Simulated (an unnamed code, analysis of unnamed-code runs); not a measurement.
**NaCl (Fm-3m): the host for defect calculations**

Before any defect goes in: NaCl (Fm-3m) at rest, and how it screens a charge.

Program: the unnamed code. Level of theory: plane-wave PAW DFT, PBEsol; relaxation of the host's cell and atoms, in the first sound run; inputs show where later runs differ. Results are calculated unless marked as measured.

Report form: the programs' logs are mostly left out.

### Step 1. The starting structure

It takes space group Fm-3m (No. 225, cubic). The conventional cell has a = 5.600 Å, b = 5.600 Å, c = 5.600 Å, α = 90.00°, β = 90.00°, γ = 90.00°. Nearest to Na lie 6 Cl at 2.80 Å. Nearest to Cl lie 6 Na at 2.80 Å. Farther neighbours and most contacts between anions are not listed.

### Step 2. Host cell relaxation

Cell and atoms are relaxed together, until forces and stress fall under their thresholds.

The input, cell/input.yaml:

```yaml
crystal:
  lattice:
    - [0.0, 2.8, 2.8]
    - [2.8, 0.0, 2.8]
    - [2.8, 2.8, 0.0]
  atoms:
    - { symbol: Na, position: [0.0, 0.0, 0.0] }
    - { symbol: Cl, position: [0.5, 0.5, 0.5] }
basis:
  ecutwfc: 420
  xc_grid: 2
hamiltonian:
  xc: pbesol
kpoints:
  mp_grid: { grid: [9, 9, 9] }
scf:
  occupations: { method: fixed }
  max_iter: 100
relax:
  f_tol: 0.005
  max_steps: 60
  cell: {}
output:
  forces: true
  stress: true
checkpoint:
  write: "../cell.run"
  compress: false
  write_wavefunctions: false
  write_every: 100000
```

Launch:

```
> dft run input.yaml --threads 12 --pin off --max-ram 56524MiB --backend cuda --events-out ev --progress --plain --runs-dir out
```

Wall time 2.4 s (1 × NVIDIA GB200 with 12 threads of Arm Neoverse V2, shared host); peak memory 1.1 GiB; 2.4 s of CPU time.

Little changed from the start: no atom moved by 0.005 Å and no cell edge by 0.1 %.

This step gave:

| Quantity | Value |
| --- | --- |
| pressure | 0.02847 GPa |

### Step 3. Dielectric tensors of the host

The response to a uniform electric field gives the electronic dielectric tensor.

This step: plane-wave PAW DFPT, PBEsol; dielectric tensors, Born charges and zone-centre modes of the host (unnamed code).

The input, eps/input.yaml:

```yaml
crystal:
  lattice:
    - [0.0, 2.8, 2.8]
    - [2.8, 0.0, 2.8]
    - [2.8, 2.8, 0.0]
  atoms:
    - { symbol: Na, position: [0.0, 0.0, 0.0] }
    - { symbol: Cl, position: [0.5, 0.5, 0.5] }
basis:
  ecutwfc: 420
hamiltonian:
  xc: pbesol
kpoints:
  mp_grid: { grid: [7, 7, 7] }
scf:
  occupations: { method: fixed }
  max_iter: 100
phonons:
  method: dfpt
  dielectric: true
  rigid_motions: translations
```

It took 3.5 s on 1 × NVIDIA GB200 with 12 threads; peak memory 1.4 GiB; 6.8 s of CPU time.

Electronic dielectric tensor:

```
2.57 0.00 0.00
0.00 2.57 0.00
0.00 0.00 2.57
```

Static dielectric tensor:

```
6.01 0.00 0.00
0.00 6.01 0.00
0.00 0.00 6.01
```

The electronic dielectric tensor is isotropic, 2.57. The static dielectric tensor is isotropic, 6.01.

### Step 4. Primitive cell on a dense mesh

A dense mesh gives the host's converged energy, against which the supercell's sampling is tested.

This step: plane-wave PAW DFT, PBEsol; single point of the host's primitive cell on a dense mesh (unnamed code).

The input, dense/input.yaml:

```yaml
crystal:
  lattice:
    - [0.0, 2.8, 2.8]
    - [2.8, 0.0, 2.8]
    - [2.8, 2.8, 0.0]
  atoms:
    - { symbol: Na, position: [0.0, 0.0, 0.0] }
    - { symbol: Cl, position: [0.5, 0.5, 0.5] }
basis:
  ecutwfc: 420
  xc_grid: 2
hamiltonian:
  xc: pbesol
kpoints:
  mp_grid: { grid: [9, 9, 9] }
scf:
  occupations: { method: fermi_dirac, width: 0.01 }
  max_iter: 80
```

Elapsed: 1.9 s, on 1 × NVIDIA GB200 with 12 threads; peak memory 1 GiB.

### Step 5. Self-consistent run

This step: plane-wave PAW DFT, PBEsol; single point of the defect-free supercell, a test of its k-points (unnamed code).

System of this step: NaCl (Fm-3m). The cell holds 216 atoms: 108 Na and 108 Cl. Its edges and angles: a = 16.800 Å, b = 16.800 Å, c = 16.800 Å, α = 90.0°, β = 90.0°, γ = 90.0°.

The input, pristine.sampling/input.yaml:

```yaml
crystal:
  lattice:
    - [16.8, 0.0, 0.0]
    - [0.0, 16.8, 0.0]
    - [0.0, 0.0, 16.8]
  atoms:
    - { symbol: Na, position: [0.0, 0.0, 0.0] }
    - { symbol: Na, position: [0.0, 0.1666666667, 0.1666666667] }
    - { symbol: Na, position: [0.1666666667, 0.0, 0.1666666667] }
    - { symbol: Na, position: [0.1666666667, 0.1666666667, 0.0] }
    - { symbol: Cl, position: [0.0, 0.0, 0.1666666667] }
    - { symbol: Cl, position: [0.0, 0.1666666667, 0.0] }
    - { symbol: Cl, position: [0.1666666667, 0.0, 0.0] }
    - { symbol: Cl, position: [0.1666666667, 0.1666666667, 0.1666666667] }
    - { symbol: Na, position: [0.0, 0.0, 0.3333333333] }
    - { symbol: Na, position: [0.0, 0.1666666667, 0.5] }
    - { symbol: Na, position: [0.1666666667, 0.0, 0.5] }
    - { symbol: Na, position: [0.1666666667, 0.1666666667, 0.3333333333] }
    - { symbol: Cl, position: [0.0, 0.0, 0.5] }
    - { symbol: Cl, position: [0.0, 0.1666666667, 0.3333333333] }
    - { symbol: Cl, position: [0.1666666667, 0.0, 0.3333333333] }
    - { symbol: Cl, position: [0.1666666667, 0.1666666667, 0.5] }
    - { symbol: Na, position: [0.0, 0.0, 0.6666666667] }
    - { symbol: Na, position: [0.0, 0.1666666667, 0.8333333333] }
    - { symbol: Na, position: [0.1666666667, 0.0, 0.8333333333] }
    - { symbol: Na, position: [0.1666666667, 0.1666666667, 0.6666666667] }
    - { symbol: Cl, position: [0.0, 0.0, 0.8333333333] }
    - { symbol: Cl, position: [0.0, 0.1666666667, 0.6666666667] }
    - { symbol: Cl, position: [0.1666666667, 0.0, 0.6666666667] }
    - { symbol: Cl, position: [0.1666666667, 0.1666666667, 0.8333333333] }
    - { symbol: Na, position: [0.0, 0.3333333333, 0.0] }
    - { symbol: Na, position: [0.0, 0.5, 0.1666666667] }
    - { symbol: Na, position: [0.1666666667, 0.3333333333, 0.1666666667] }
    - { symbol: Na, position: [0.1666666667, 0.5, 0.0] }
    - { symbol: Cl, position: [0.0, 0.3333333333, 0.1666666667] }
    - { symbol: Cl, position: [0.0, 0.5, 0.0] }
[... 180 atom lines left out ...]
    - { symbol: Na, position: [0.8333333333, 0.6666666667, 0.8333333333] }
    - { symbol: Na, position: [0.8333333333, 0.8333333333, 0.6666666667] }
    - { symbol: Cl, position: [0.6666666667, 0.6666666667, 0.8333333333] }
    - { symbol: Cl, position: [0.6666666667, 0.8333333333, 0.6666666667] }
    - { symbol: Cl, position: [0.8333333333, 0.6666666667, 0.6666666667] }
    - { symbol: Cl, position: [0.8333333333, 0.8333333333, 0.8333333333] }
basis:
  ecutwfc: 420
  xc_grid: 2
hamiltonian:
  xc: pbesol
kpoints:
  mp_grid: { grid: [1, 1, 1] }
scf:
  occupations: { method: fermi_dirac, width: 0.01 }
  max_iter: 80
```

Elapsed: 3.5 s, on 1 × NVIDIA GB200 with 12 threads; peak memory 1.6 GiB.

Numbers from this step:

```yaml
energy_over_dense_mesh: 4.32e-5 eV/atom
```

### Step 6. What came out

```yaml
primitive_cell_vectors_lengths: 3.960, 3.960, 3.960 Å
electronic_dielectric_constant: 2.57
static_dielectric_constant: 6.01
gap_on_the_k_mesh_of_the_response_run_pbesol: 5.01 eV
energy_an_atom_at_the_zone_centre_alone_less_that_on_the_dense_mesh: 0.000 eV
```

**Reading.** The k-mesh can miss the band edges, so this gap is an upper bound at this level. All at zero temperature.

[Logs are printed without paths, hosts, clocks, repeated set-up lines and the standing remarks that a program may print on its own settings, such as how far it seeks lower states.]

[Hosts, paths, dates, database ids (printed as entryN), source tags and the programs' standing remarks are cut or masked in the printed files.]

[Runs of the host that timed out are not shown.]

[For some hosts the program warned that the k-mesh of the response run may be too coarse for force constants and the static dielectric constant; such warnings are not always shown.]
